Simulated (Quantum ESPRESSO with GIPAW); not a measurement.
# Solid-state NMR of BaTiO3 by GIPAW

Wanted: NMR shieldings for each site of BaTiO3.

**The experiment.** The 137Ba shift is 391 ppm against aqueous Ba2+, in “NMR spectroscopy of electroceramics – Applications to lead-free perovskite oxides” (Groszewicz, Open Ceramics 5, 100083, 2021), quoting earlier work.

Calculated with Quantum ESPRESSO with GIPAW 8.0dev (patched build); DFT, PBE, plane-wave PAW (pslibrary 1.0.0 recipes), scalar-relativistic, GIPAW; a patched development version of the program.

Most raw output is cut from this account.

**1. The starting structure**

The structure is cubic, space group Pm-3m (No. 221). Conventional cell: a = 4.006 Å, b = 4.006 Å, c = 4.006 Å, α = 90.00°, β = 90.00°, γ = 90.00°. Ba has 12 O at 2.83 Å nearest. Nearest to Ti lie 6 O at 2.00 Å. Nearest to O lie 2 Ti at 2.00 Å and 4 Ba at 2.83 Å. Farther neighbours and most contacts between anions are not listed.

As a file:

```cif
data_structure
_symmetry_space_group_name_H-M 'Pm-3m'
_symmetry_Int_Tables_number 221
_cell_length_a 4.0060
_cell_length_b 4.0060
_cell_length_c 4.0060
_cell_angle_alpha 90.000
_cell_angle_beta 90.000
_cell_angle_gamma 90.000
_cell_volume 64.29
loop_
_atom_site_label
_atom_site_type_symbol
_atom_site_symmetry_multiplicity
_atom_site_Wyckoff_symbol
_atom_site_fract_x
_atom_site_fract_y
_atom_site_fract_z
_atom_site_occupancy
Ba1 Ba 1 b 0.50000 0.50000 0.50000 1
Ti1 Ti 1 a 0.00000 0.00000 0.00000 1
O1 O 3 d 0.00000 0.00000 0.50000 1
```

The cell is an entry of the Crystallography Open Database.

**2. Self-consistent run**

First the ground state. The response equations take the occupied wavefunctions as exact, so conv_thr is set much tighter than for an energy. No empty states are asked for: the response is solved without them. The mesh has a spacing of 0.23 Å⁻¹ at most. The PAW files were made with ld1.x from the pslibrary 1.0.0 recipes, with GIPAW reconstruction switched on.

scf.in reads:

```
&control
  calculation = 'scf'
  prefix = 'x'
  outdir = './tmp/'
  pseudo_dir = './'
/
&system
  ibrav = 0
  nat = 5
  ntyp = 3
  ecutwfc = 60
  ecutrho = 580
  nbnd = 20
/
&electrons
  conv_thr = 1.0d-10
  mixing_beta = 0.7
  electron_maxstep = 100
/
ATOMIC_SPECIES
  Ba 137.327 Ba.pbe-spn-kjpaw_psl.1.0.0-gipaw.UPF
  Ti 47.867 Ti.pbe-spn-kjpaw_psl.1.0.0-gipaw.UPF
  O 15.999 O.pbe-n-kjpaw_psl.1.0.0-gipaw.UPF
CELL_PARAMETERS angstrom
  4.00600000 0.00000000 0.00000000
  0.00000000 4.00600000 0.00000000
  0.00000000 0.00000000 4.00600000
ATOMIC_POSITIONS crystal
  Ba 0.50000000 0.50000000 0.50000000
  Ti 0.00000000 0.00000000 0.00000000
  O 0.00000000 0.00000000 0.50000000
  O 0.00000000 0.50000000 0.00000000
  O 0.50000000 0.00000000 0.00000000
K_POINTS automatic
  7 7 7 0 0 0
```

Started as:

```bash
$ mpirun -np 4 pw.x -nk 4 -in scf.in > scf.out
```

The job ended after 38 s (4 MPI ranks of Arm Neoverse V2, shared host; peak memory 0.8 GiB).

It converged in 30 cycles to an estimated accuracy of 7e-12 Ry, on 20 irreducible k-points.

**3. Magnetic response**

A uniform field breaks periodicity, so gipaw.x applies it as a wave of small q and takes the limit. It solves for the first-order states, builds the induced current and gets the field at each nucleus by Biot–Savart; the PAW spheres add what the smooth waves miss near the nuclei. pawproj makes the reconstruction use the PAW data sets' own projectors.

nmr.in reads:

```
&inputgipaw
  job = 'nmr'
  prefix = 'x'
  tmp_dir = './tmp/'
  restart_mode = 'from_scratch'
  verbosity = 'low'
  q_gipaw = 0.01
  spline_ps = .true.
  conv_threshold = 1.0d-11
  use_nmr_macroscopic_shape = .false.
  pawproj(1) = .true.
  pawproj(2) = .true.
  pawproj(3) = .true.
/
```

Started as:

```bash
$ mpirun -np 4 gipaw.x -in nmr.in > nmr.out
```

The job ended after 3.6 min (4 MPI ranks; peak memory 0.56 GiB).

The f-sum rule is met to 0.0090 of 41.7 (0.02 %). Converged shieldings require that this miss be small, but a small miss does not prove them. This build smooths some augmentation functions of the files as it reads them, which, it says, moves results; by how much was not measured here.

From the symmetric part of each tensor, with principal values σ11 ≤ σ22 ≤ σ33: σ_iso is their mean, the span is σ33 − σ11 and the skew 3(σ_iso − σ22)/span. (gipaw.x prints an anisotropy in another convention.)

```csv
site,atom no.,atoms in cell,σ_iso (ppm),span (ppm),skew
Ba,1,1,4835,0,-
Ti,2,1,-401,0,-
O,3,3,-355.2,485.9,1.00
```

The macroscopic shape term is switched off. For a spherical sample the valence susceptibility of this run would add about 4 ppm to every site, a rough estimate, since the susceptibility converges slowly and lacks part of the PAW terms. Differences within the crystal don't depend on it, but shieldings of different compounds can't be compared to better than a few ppm without it.

Ba and Ti sit on cubic site symmetry, where the tensor must be isotropic. An axis of order three or more runs through O, so two principal values coincide and the skew is ±1. In this run the largest span is that of O (site symmetry 4/mmm), with principal values -517.2, -517.2 and -31.3 ppm.

How the isotropic values are made up (ppm). The core part is that of the free atom's core; bare is the current of the smooth valence states; the last two are what the PAW spheres add to the diamagnetic and the paramagnetic current:

```csv
site,core,bare,"reconstruction, dia","reconstruction, para"
Ba,6129.8,98.1,-38.8,-1354.4
Ti,1409.4,-285.3,13.4,-1538.1
O,271.1,-110.7,17.2,-532.8
```

17O also has a quadrupolar coupling here. It is not given: on PAW files the efg job of this gipaw.x leaves out the augmentation charge of neighbouring atoms and can miss by tens of per cent.

**4. NMR parameters by site**

Covalently bonded atoms count as neighbours within 1.18 times the sum of their radii. Otherwise a cation's neighbours lie within 1.2 times its shortest bond (1.3 for large cations, each anion's radius taken off where they differ), and an anion's are the cations that count it.

```csv
site,atom no.,atoms in cell,surroundings,bonds (Å),σ_iso (ppm)
Ba,1,1,BaO12,2.833,4835
Ti,2,1,TiO6,2.003,-401
O,3,3,bound to Ti2Ba4,2.00 to 2.83,-355.2
```

**5. What the settings change**

Each row names what was changed: another mesh tests the sampling of the zone; another functional shows how far the paramagnetic term hangs on the exchange-correlation form; another cutoff tests the basis.

Changes of σ_iso (ppm) against the run above (PBE, cutoffs 60 and 580 Ry, mesh 7×7×7, 17 min). Times are CPU times of pw.x and gipaw.x together, on 4 MPI ranks of Arm Neoverse V2, shared host; on a shared host they are rough. A run is marked as doubtful where the f-sum miss passes 0.015 electrons, or that much for each three atoms in larger cells (with Tl, Pb, Hg, Bi or Sn a third of that, or a mesh spacing over 0.26 Å⁻¹), or where the susceptibility is unphysically large.

```csv
run,CPU time,f-sum miss,Ba,Ti,O
mesh 9×9×9,32 min,0.0035,-0.5,-3.4,-2.8
LDA,17 min,0.0088,-100.0,-37.4,-25.6
cutoffs 40 and 480 Ry (coarse on purpose),7.6 min,0.020,+1.3,+21.5,+3.8
mesh 5×5×5 (marked),9.7 min,0.071,+1.3,+26.0,+23.0
Wu-Cohen,17 min,0.0087,-57.1,-7.4,-12.2
```

The largest move is -100.0 ppm, on Ba, from LDA.

**6. Against experiment**

Without a fitted line the measured shift still tests the calculation: for an exact theory σ + δ is one number for all compounds of a nucleus, up to the shape term, which is left out of σ and differs by some ppm between compounds.

```csv
"nucleus, site",σ_iso (ppm),measured δ (ppm),σ + δ (ppm),"σ + δ of other compounds, same level"
"137Ba, Ba",4835,391,5226,BaO 5176
```

**7. Results**

```
137Ba shielding without shape term : 4835 ppm
17O shielding without shape term   : -355.2 ppm
47Ti shielding without shape term  : -401 ppm
```

**Reading.** 137Ba has one site (BaO12), with isotropic shielding 4835 ppm (shape term left out). A shift needs a reference, δ = σ_ref − σ, fixed on measured compounds; for 137Ba of this kind at this level too few were at hand, or they scattered too widely about a line, so none is given. For 137Ba, σ + δ is 5226 ppm here and 5176 ppm in BaO: with that reference and slope one the shift would be off by -50 ppm. Going to mesh 9×9×9 changes no isotropic shielding by more than 3.4 ppm, a first measure of the error left in that respect. A higher cutoff was not carried through on these files. The cheaper run with cutoffs 40 and 480 Ry takes about 45 % of the time and is off by 1.3 ppm on Ba, and by 21.5 ppm at most. The largest change with the functional is 100.0 ppm in absolute shielding; part of that drops out once each functional has its own reference line. Spin-orbit coupling is missing, which matters for Ba. The scalar-relativistic files are used with non-relativistic response operators, which weighs most on the heavy atoms' own shieldings. This build of gipaw.x prints that it is not audited and that its numbers are no references by themselves. It also reports spline_ps as false although the input sets it; why was not traced. pw.x warned of eigenvalues not converged in some cycles of 4 ground-state runs, which then met the threshold.

[Logs are printed without paths, hosts, clocks, repeated set-up lines and the standing remarks that a program may print on its own settings, such as how far it seeks lower states.]

[Hosts, paths, dates, database ids (printed as entryN), source tags and the programs' standing remarks are cut or masked in the printed files.]

[Where no reference line passes its bar on scatter, no shift is given, so a measured shift of this compound may stand uncompared.]
